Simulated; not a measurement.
# Ti2FeS4 (Heideite): parallel and opposed starts

A self-consistent run ends on one state, which hangs on the start. Several orders of Ti2FeS4 (Heideite) are therefore started and their energies compared.

Program: an electronic-structure code. Level of theory: PBE with U = 4.5 eV on Fe d and U = 3 eV on Ti d; plane-wave spin-polarised DFT, collinear, PAW, self-consistent single point; PAW set soft_1. Results are calculated unless marked as measured.

This is a report of a sequence of runs, with most program output left out.

The database entry behind the starting cell has ideal inner coordinates that were not refined, so it need not match the best structure at ambient conditions.

### 1. Starting point

The structure is monoclinic, space group C2/m (No. 12). Conventional cell: a = 13.340 Å, b = 3.437 Å, c = 5.953 Å, α = 90.00°, β = 116.40°, γ = 90.00°. Ti has 6 S at 2.48 Å nearest. Fe has 6 S at 2.48 to 2.49 Å nearest. Nearest to S lie 3 Ti at 2.48 Å and 2 Fe at 2.48 Å. S has 3 Ti at 2.48 Å and 1 Fe at 2.49 Å nearest. Farther neighbours and most contacts between anions are not listed.

### 2. Run 1 (ferro +++)

A self-consistent run from these starting moments shows which magnetic state they lead to.

All moments start parallel, the simplest order.

input.yaml

```yaml
crystal:
  lattice:
    - [6.6697945058, -1.7185, 0.0]
    - [6.6697945058, 1.7185, 0.0]
    - [-2.6473131945, 0.0, 5.3319735418]
  atoms:
    - { symbol: Ti, position: [0.25, 0.25, 0.25], spin: 1.0 }
    - { symbol: Ti, position: [0.75, 0.75, 0.75], spin: 1.0 }
    - { symbol: Fe, position: [0.0, 0.0, 0.0], spin: 4.0 }
    - { symbol: S, position: [0.375, 0.375, 0.04167] }
    - { symbol: S, position: [0.625, 0.625, 0.95833] }
    - { symbol: S, position: [0.875, 0.875, 0.54167] }
    - { symbol: S, position: [0.125, 0.125, 0.45833] }
magnetization:
  spin_polarized: true
kpoints:
  mp_grid: { grid: [8, 8, 4] }
hamiltonian:
  xc: pbe
  hubbard:
    sites:
      - { species: Fe, l: d, u_eff: 4.5 }
      - { species: Ti, l: d, u_eff: 3.0 }
    projectors: ortho-atomic
  pseudopotentials: { kind: paw, paw: { folder: soft_1 } }
scf:
  occupations: { method: fermi_dirac, width: 0.05 }
checkpoint:
  write: ground.run
  compress: false
  write_wavefunctions: false
  write_every: 100000
output:
  write_density: true
  write_potential: true
  elf: true
  volumetric_format: npy
```

Launch:

```bash
dft run input.yaml --threads 4 --pin off --max-ram 15360MiB --backend cpu --events-out ev --progress --plain --runs-dir out
```

Wall time 6.3 min (4 threads of Arm Neoverse V1, shared host); peak memory 2.5 GiB; 25 min of CPU time.

Site moment by atom:

| atom | site moment (μB) |
| --- | --- |
| Ti1 | 0.85 |
| Ti2 | 0.85 |
| Fe3 | 3.49 |
| S4 | 0.03 |
| S5 | 0.03 |
| S6 | 0.01 |
| S7 | 0.01 |

The run ends ferromagnetic, with moments up to 3.49 μB.

Spin density in the ac plane of the conventional cell at fractional y = 0.000, with atoms of Ti and Fe and S within 0.2 Å of it.

Values in e/Å³, 9 rows by 16 columns, each cell a mean:
```
1.6 0.0 0.0 0.0 0.0 0.0 0.0 0.0 0.0 0.0 0.0 0.0 0.2 0.0 0.0 1.7
0.1 0.0 0.0 0.0 0.0 0.0 0.0 0.0 0.0 0.0 0.0 0.1 0.5 0.0 0.0 0.1
0.0 0.0 0.0 0.0 0.0 0.0 0.0 0.0 0.0 0.0 0.0 0.3 0.3 0.0 0.0 0.0
0.0 0.0 0.0 0.0 0.0 0.0 0.0 0.0 0.0 0.0 0.0 0.2 0.1 0.0 0.0 0.0
0.0 0.0 0.0 0.0 0.0 0.0 0.0 0.0 0.0 0.0 0.0 0.0 0.0 0.0 0.0 0.0
0.0 0.0 0.0 0.0 0.4 0.0 0.0 0.0 0.0 0.0 0.0 0.0 0.0 0.0 0.0 0.0
0.0 0.0 0.0 0.3 0.5 0.0 0.0 0.0 0.0 0.0 0.0 0.0 0.0 0.0 0.0 0.0
0.4 0.0 0.0 0.3 0.2 0.0 0.0 0.0 0.0 0.0 0.0 0.0 0.0 0.0 0.0 0.1
3.1 0.0 0.0 0.1 0.0 0.0 0.0 0.0 0.0 0.0 0.0 0.0 0.0 0.0 0.0 1.4
```
Columns run along a (13.3 Å), rows up along c (6.0 Å), edges of the conventional cell, whose origin can differ from the input's. Atoms in or near the plane, at fractional coordinates: Ti at (0.25, 0.25), Ti at (0.75, 0.75), Fe at (0.00, 0.00), S at (0.38, 0.04), S at (0.63, 0.96), S at (0.88, 0.54), S at (0.12, 0.46).

Valence density in the ac plane of the conventional cell at fractional y = 0.000, with atoms of Ti and Fe and S within 0.2 Å of it. It is the smooth field of the valence electrons, not physical close to the nuclei.

Ten steps, logarithmic in the rise over the least value, from '0' (0 e/Å³) to '9' (27 e/Å³), each cell a mean:
```
96210000001233332100123123211111001379
52000000001223211000133333213431001256
10000000001111100000123332246652111122
00000000000000000000112211367752111111
00000011100000000000000001477641222221
00001222100000000000000001355322333321
00012332110000000000000001222123322320
00133233110000000000000000000123213310
01232232111110000000000000000123333100
01333332134310000000000000000122321000
01233322466520000000000000000111110000
01222113677521111100000000000000000000
11111114776412222110000001110000000000
34211013553223333210000122211000000001
87411012221233223210012233211000000125
98411000001232133100123323311000001259
```
Columns run along a (13.3 Å), rows up along c (6.0 Å), edges of the conventional cell, whose origin can differ from the input's. Atoms in or near the plane, at fractional coordinates: Ti at (0.25, 0.25), Ti at (0.75, 0.75), Fe at (0.00, 0.00), S at (0.38, 0.04), S at (0.63, 0.96), S at (0.88, 0.54), S at (0.12, 0.46).

ELF in the ac plane of the conventional cell at fractional y = 0.000, with atoms of Ti and Fe and S within 0.2 Å of it. It is the smooth field of the valence electrons, not physical close to the nuclei.

Values, 9 rows by 16 columns, each cell a mean:
```
0.40 0.14 0.10 0.12 0.62 0.70 0.67 0.26 0.51 0.52 0.45 0.49 0.30 0.12 0.21 0.50
0.10 0.05 0.05 0.12 0.47 0.61 0.26 0.08 0.60 0.84 0.72 0.46 0.68 0.18 0.26 0.22
0.13 0.11 0.41 0.37 0.17 0.10 0.04 0.03 0.32 0.53 0.22 0.63 0.59 0.49 0.79 0.68
0.15 0.64 0.75 0.66 0.17 0.09 0.08 0.03 0.03 0.07 0.08 0.40 0.37 0.65 0.47 0.75
0.42 0.63 0.31 0.64 0.15 0.12 0.09 0.02 0.01 0.08 0.13 0.11 0.57 0.48 0.60 0.49
0.66 0.67 0.67 0.41 0.56 0.12 0.10 0.09 0.02 0.06 0.07 0.11 0.53 0.76 0.60 0.13
0.48 0.70 0.45 0.57 0.66 0.30 0.66 0.54 0.06 0.04 0.14 0.22 0.24 0.29 0.08 0.07
0.23 0.20 0.12 0.60 0.44 0.69 0.75 0.72 0.13 0.30 0.69 0.63 0.16 0.06 0.07 0.11
0.64 0.25 0.12 0.19 0.44 0.49 0.37 0.58 0.25 0.66 0.52 0.70 0.17 0.11 0.15 0.41
```
Columns run along a (13.3 Å), rows up along c (6.0 Å), edges of the conventional cell, whose origin can differ from the input's. Atoms in or near the plane, at fractional coordinates: Ti at (0.25, 0.25), Ti at (0.75, 0.75), Fe at (0.00, 0.00), S at (0.38, 0.04), S at (0.63, 0.96), S at (0.88, 0.54), S at (0.12, 0.46).

### 3. Run 2 (antiferro q=(1/2,1/2,0) +−−++−)

Wavevectors q are in fractions of the reciprocal vectors of the first cell as typed.

Now an order with opposed moments, at the same cutoff and smearing.

To compare like with like, the orbital state of the lowest run so far is carried over.

This order needs a doubled cell of 14 atoms.

input.yaml

```yaml
crystal:
  lattice:
    - [13.3395890116, -3.437, 0.0]
    - [13.3395890116, 0.0, 0.0]
    - [-2.6473131945, 0.0, 5.3319735418]
  atoms:
    - { symbol: Ti, position: [0.0, 0.25, 0.25], spin: 1.0 }
    - { symbol: Ti, position: [0.5, 0.25, 0.25], spin: -1.0 }
    - { symbol: Ti, position: [0.0, 0.75, 0.75], spin: -1.0 }
    - { symbol: Ti, position: [0.5, 0.75, 0.75], spin: 1.0 }
    - { symbol: Fe, position: [0.0, 0.0, 0.0], spin: 4.0 }
    - { symbol: Fe, position: [0.5, 0.0, 0.0], spin: -4.0 }
    - { symbol: S, position: [0.0, 0.375, 0.04167] }
    - { symbol: S, position: [0.5, 0.375, 0.04167] }
    - { symbol: S, position: [0.0, 0.625, 0.95833] }
    - { symbol: S, position: [0.5, 0.625, 0.95833] }
    - { symbol: S, position: [0.0, 0.875, 0.54167] }
    - { symbol: S, position: [0.5, 0.875, 0.54167] }
    - { symbol: S, position: [0.0, 0.125, 0.45833] }
    - { symbol: S, position: [0.5, 0.125, 0.45833] }
magnetization:
  spin_polarized: true
kpoints:
  mp_grid: { grid: [4, 8, 4] }
hamiltonian:
  xc: pbe
  hubbard:
    occupation_matrices:
      a0_more:
        matrix:
          - [0.6633, 0.0122, 0.1898, 0.046, 0.3102]
          - [0.0122, 0.2396, 0.0389, 0.0946, 0.026]
          - [0.1898, 0.0389, 0.3213, 0.033, 0.0208]
          - [0.046, 0.0946, 0.033, 0.2332, 0.0665]
          - [0.3102, 0.026, 0.0208, 0.0665, 0.4052]
      a0_less:
        matrix:
          - [0.0816, -0.0232, -0.0026, -0.0262, -0.0092]
          - [-0.0232, 0.1825, 0.0064, 0.079, -0.0025]
          - [-0.0026, 0.0064, 0.2103, 0.0022, -0.0767]
          - [-0.0262, 0.079, 0.0022, 0.1725, -0.0009]
          - [-0.0092, -0.0025, -0.0767, -0.0009, 0.1282]
      a1_more:
        matrix:
          - [0.6633, 0.0122, -0.1898, 0.046, -0.3102]
          - [0.0122, 0.2396, -0.0389, 0.0946, -0.026]
          - [-0.1898, -0.0389, 0.3213, -0.033, 0.0208]
          - [0.046, 0.0946, -0.033, 0.2332, -0.0665]
          - [-0.3102, -0.026, 0.0208, -0.0665, 0.4052]
      a1_less:
        matrix:
          - [0.0816, -0.0232, 0.0026, -0.0262, 0.0092]
          - [-0.0232, 0.1825, -0.0064, 0.079, 0.0025]
          - [0.0026, -0.0064, 0.2103, -0.0022, -0.0767]
          - [-0.0262, 0.079, -0.0022, 0.1725, 0.0009]
          - [0.0092, 0.0025, -0.0767, 0.0009, 0.1282]
      a2_more:
        matrix:
          - [0.9899, 0.0017, 0.0, 0.0011, 0.0]
          - [0.0017, 0.9927, 0.0, 0.0048, 0.0]
          - [0.0, 0.0, 0.9966, 0.0, -0.0004]
          - [0.0011, 0.0048, 0.0, 0.989, 0.0]
          - [0.0, 0.0, -0.0004, 0.0, 0.9881]
      a2_less:
        matrix:
          - [0.1941, -0.0143, 0.0, -0.0491, 0.0]
          - [-0.0143, 0.1645, 0.0, -0.3017, 0.0]
          - [0.0, 0.0, 0.0437, 0.0, 0.0244]
          - [-0.0491, -0.3017, 0.0, 0.8423, 0.0]
          - [0.0, 0.0, 0.0244, 0.0, 0.1425]
    sites:
      - { site: 0, l: d, u_eff: 3.0, starting_ns: [{ spin: up, occupation_matrix: a0_more }, { spin: down, occupation_matrix: a0_less }] }
      - { site: 1, l: d, u_eff: 3.0, starting_ns: [{ spin: up, occupation_matrix: a0_less }, { spin: down, occupation_matrix: a0_more }] }
      - { site: 2, l: d, u_eff: 3.0, starting_ns: [{ spin: up, occupation_matrix: a1_less }, { spin: down, occupation_matrix: a1_more }] }
      - { site: 3, l: d, u_eff: 3.0, starting_ns: [{ spin: up, occupation_matrix: a1_more }, { spin: down, occupation_matrix: a1_less }] }
      - { site: 4, l: d, u_eff: 4.5, starting_ns: [{ spin: up, occupation_matrix: a2_more }, { spin: down, occupation_matrix: a2_less }] }
      - { site: 5, l: d, u_eff: 4.5, starting_ns: [{ spin: up, occupation_matrix: a2_less }, { spin: down, occupation_matrix: a2_more }] }
    projectors: ortho-atomic
  pseudopotentials: { kind: paw, paw: { folder: soft_1 } }
scf:
  occupations: { method: fermi_dirac, width: 0.05 }
  lower_state_search: "off"
checkpoint:
  write: ground.run
  compress: false
  write_wavefunctions: false
  write_every: 100000
```

It took 2.6 min on 4 threads; peak memory 2.2 GiB.

Site moment by atom:

| atom | site moment (μB) |
| --- | --- |
| Ti1 | 0.77 |
| Ti2 | -0.77 |
| Ti3 | -0.79 |
| Ti4 | 0.79 |
| Fe5 | 3.45 |
| Fe6 | -3.45 |
| S7 | -0.04 |
| S8 | 0.04 |
| S9 | -0.02 |
| S10 | 0.02 |
| S11 | 0.04 |
| S12 | -0.04 |
| S13 | 0.00 |
| S14 | 0.00 |

The run ends antiferromagnetic, with moments up to 3.45 μB, 8.64 meV an atom below the first run in free energy.

### 4. Start 3: antiferro q=(1/2,1/2,0) +−+−+−

The shells start from the occupation matrices of the lowest run so far, in the hope that the orders share one orbital state.

The cell is doubled to 14 atoms to hold this order.

input.yaml

```yaml
crystal:
  lattice:
    - [13.3395890116, -3.437, 0.0]
    - [13.3395890116, 0.0, 0.0]
    - [-2.6473131945, 0.0, 5.3319735418]
  atoms:
    - { symbol: Ti, position: [0.0, 0.25, 0.25], spin: 1.0 }
    - { symbol: Ti, position: [0.5, 0.25, 0.25], spin: -1.0 }
    - { symbol: Ti, position: [0.0, 0.75, 0.75], spin: 1.0 }
    - { symbol: Ti, position: [0.5, 0.75, 0.75], spin: -1.0 }
    - { symbol: Fe, position: [0.0, 0.0, 0.0], spin: 4.0 }
    - { symbol: Fe, position: [0.5, 0.0, 0.0], spin: -4.0 }
    - { symbol: S, position: [0.0, 0.375, 0.04167] }
    - { symbol: S, position: [0.5, 0.375, 0.04167] }
    - { symbol: S, position: [0.0, 0.625, 0.95833] }
    - { symbol: S, position: [0.5, 0.625, 0.95833] }
    - { symbol: S, position: [0.0, 0.875, 0.54167] }
    - { symbol: S, position: [0.5, 0.875, 0.54167] }
    - { symbol: S, position: [0.0, 0.125, 0.45833] }
    - { symbol: S, position: [0.5, 0.125, 0.45833] }
magnetization:
  spin_polarized: true
kpoints:
  mp_grid: { grid: [4, 8, 4] }
hamiltonian:
  xc: pbe
  hubbard:
    occupation_matrices:
      a0_more:
        matrix:
          - [0.6554, 0.0164, 0.1856, 0.0476, 0.3094]
          - [0.0164, 0.233, 0.0379, 0.0906, 0.027]
          - [0.1856, 0.0379, 0.3102, 0.0353, 0.0214]
          - [0.0476, 0.0906, 0.0353, 0.2256, 0.0698]
          - [0.3094, 0.027, 0.0214, 0.0698, 0.3889]
      a0_less:
        matrix:
          - [0.0868, -0.0224, -0.0026, -0.0231, -0.0107]
          - [-0.0224, 0.1931, 0.0067, 0.0848, -0.0026]
          - [-0.0026, 0.0067, 0.2223, 0.0019, -0.0799]
          - [-0.0231, 0.0848, 0.0019, 0.1851, -0.0018]
          - [-0.0107, -0.0026, -0.0799, -0.0018, 0.1406]
      a1_more:
        matrix:
          - [0.6936, 0.0268, -0.183, 0.0375, -0.2987]
          - [0.0268, 0.2351, -0.037, 0.0872, -0.0239]
          - [-0.183, -0.037, 0.2981, -0.0246, 0.0063]
          - [0.0375, 0.0872, -0.0246, 0.2334, -0.0532]
          - [-0.2987, -0.0239, 0.0063, -0.0532, 0.3665]
      a1_less:
        matrix:
          - [0.0899, -0.0282, 0.004, -0.0293, 0.0108]
          - [-0.0282, 0.1864, -0.0069, 0.0851, 0.0017]
          - [0.004, -0.0069, 0.2253, -0.0032, -0.0787]
          - [-0.0293, 0.0851, -0.0032, 0.1754, 0.0004]
          - [0.0108, 0.0017, -0.0787, 0.0004, 0.138]
      a2_more:
        matrix:
          - [0.9891, 0.0017, 0.0, 0.0011, 0.0004]
          - [0.0017, 0.9925, 0.0001, 0.005, 0.0002]
          - [0.0, 0.0001, 0.9964, -0.0001, -0.0007]
          - [0.0011, 0.005, -0.0001, 0.9878, -0.0001]
          - [0.0004, 0.0002, -0.0007, -0.0001, 0.9871]
      a2_less:
        matrix:
          - [0.213, -0.0303, 0.0042, -0.0262, -0.0066]
          - [-0.0303, 0.1235, -0.0048, -0.2385, 0.0003]
          - [0.0042, -0.0048, 0.0439, 0.0102, 0.0233]
          - [-0.0262, -0.2385, 0.0102, 0.892, -0.0047]
          - [-0.0066, 0.0003, 0.0233, -0.0047, 0.1461]
    sites:
      - { site: 0, l: d, u_eff: 3.0, starting_ns: [{ spin: up, occupation_matrix: a0_more }, { spin: down, occupation_matrix: a0_less }] }
      - { site: 1, l: d, u_eff: 3.0, starting_ns: [{ spin: up, occupation_matrix: a0_less }, { spin: down, occupation_matrix: a0_more }] }
      - { site: 2, l: d, u_eff: 3.0, starting_ns: [{ spin: up, occupation_matrix: a1_more }, { spin: down, occupation_matrix: a1_less }] }
      - { site: 3, l: d, u_eff: 3.0, starting_ns: [{ spin: up, occupation_matrix: a1_less }, { spin: down, occupation_matrix: a1_more }] }
      - { site: 4, l: d, u_eff: 4.5, starting_ns: [{ spin: up, occupation_matrix: a2_more }, { spin: down, occupation_matrix: a2_less }] }
      - { site: 5, l: d, u_eff: 4.5, starting_ns: [{ spin: up, occupation_matrix: a2_less }, { spin: down, occupation_matrix: a2_more }] }
    projectors: ortho-atomic
  pseudopotentials: { kind: paw, paw: { folder: soft_1 } }
scf:
  occupations: { method: fermi_dirac, width: 0.05 }
  lower_state_search: "off"
checkpoint:
  write: ground.run
  compress: false
  write_wavefunctions: false
  write_every: 100000
```

Elapsed: 2.4 min, on 4 threads; peak memory 2.2 GiB.

Site moment by atom:

| atom | site moment (μB) |
| --- | --- |
| Ti1 | 0.74 |
| Ti2 | -0.74 |
| Ti3 | 0.74 |
| Ti4 | -0.74 |
| Fe5 | 3.44 |
| Fe6 | -3.44 |
| S7 | -0.03 |
| S8 | 0.03 |
| S9 | -0.03 |
| S10 | 0.03 |
| S11 | 0.02 |
| S12 | -0.02 |
| S13 | 0.02 |
| S14 | -0.02 |

The run ends antiferromagnetic, with moments up to 3.44 μB, 8.60 meV an atom below the first run in free energy.

### 5. Run 4 (antiferro q=(0,1/2,0) +−+−+−)

The shells start from the occupation matrices of the lowest run so far, in the hope that the orders share one orbital state.

The cell is doubled to 14 atoms to hold this order.

This run holds the same structure in another cell (a 13.775 → 6.888 Å, b 13.340 → 13.775 Å, α 116.4 → 115.5°, γ 14.4 → 28.9°).

input.yaml: that of step 4 with these lines changed.

```diff
@@ -2,20 +2,20 @@
   lattice:
-    - [13.3395890116, -3.437, 0.0]
-    - [13.3395890116, 0.0, 0.0]
+    - [6.6697945058, -1.7185, 0.0]
+    - [13.3395890116, 3.437, 0.0]
     - [-2.6473131945, 0.0, 5.3319735418]
   atoms:
-    - { symbol: Ti, position: [0.0, 0.25, 0.25], spin: 1.0 }
-    - { symbol: Ti, position: [0.5, 0.25, 0.25], spin: -1.0 }
-    - { symbol: Ti, position: [0.0, 0.75, 0.75], spin: 1.0 }
-    - { symbol: Ti, position: [0.5, 0.75, 0.75], spin: -1.0 }
+    - { symbol: Ti, position: [0.25, 0.125, 0.25], spin: 1.0 }
+    - { symbol: Ti, position: [0.25, 0.625, 0.25], spin: -1.0 }
+    - { symbol: Ti, position: [0.75, 0.375, 0.75], spin: 1.0 }
+    - { symbol: Ti, position: [0.75, 0.875, 0.75], spin: -1.0 }
[... 15 atom lines left out ...]
+    - { symbol: S, position: [0.875, 0.4375, 0.54167] }
+    - { symbol: S, position: [0.875, 0.9375, 0.54167] }
+    - { symbol: S, position: [0.125, 0.0625, 0.45833] }
+    - { symbol: S, position: [0.125, 0.5625, 0.45833] }
 magnetization:
@@ -23,3 +23,3 @@
 kpoints:
-  mp_grid: { grid: [4, 8, 4] }
+  mp_grid: { grid: [8, 4, 4] }
 hamiltonian:
```

It took 2.7 min on 4 threads; peak memory 2.2 GiB; 11 min of CPU time.

The run ends antiferromagnetic, with moments up to 3.45 μB, 5.70 meV an atom below the first run in free energy.

[end of part 1 of 2]

[Logs and program files are shortened in this print: banners, set-up blocks, solver, clock and traceback lines can be left out without a mark of their own.]

[Logs are printed without paths, hosts, clocks, repeated set-up lines and the standing remarks that a program may print on its own settings, such as how far it seeks lower states.]

[Hosts, paths, dates, database ids (printed as entryN), source tags and the programs' standing remarks are cut or masked in the printed files.]

[Where a cell is said to come from a database of computed structures, the database is the Materials Project.]
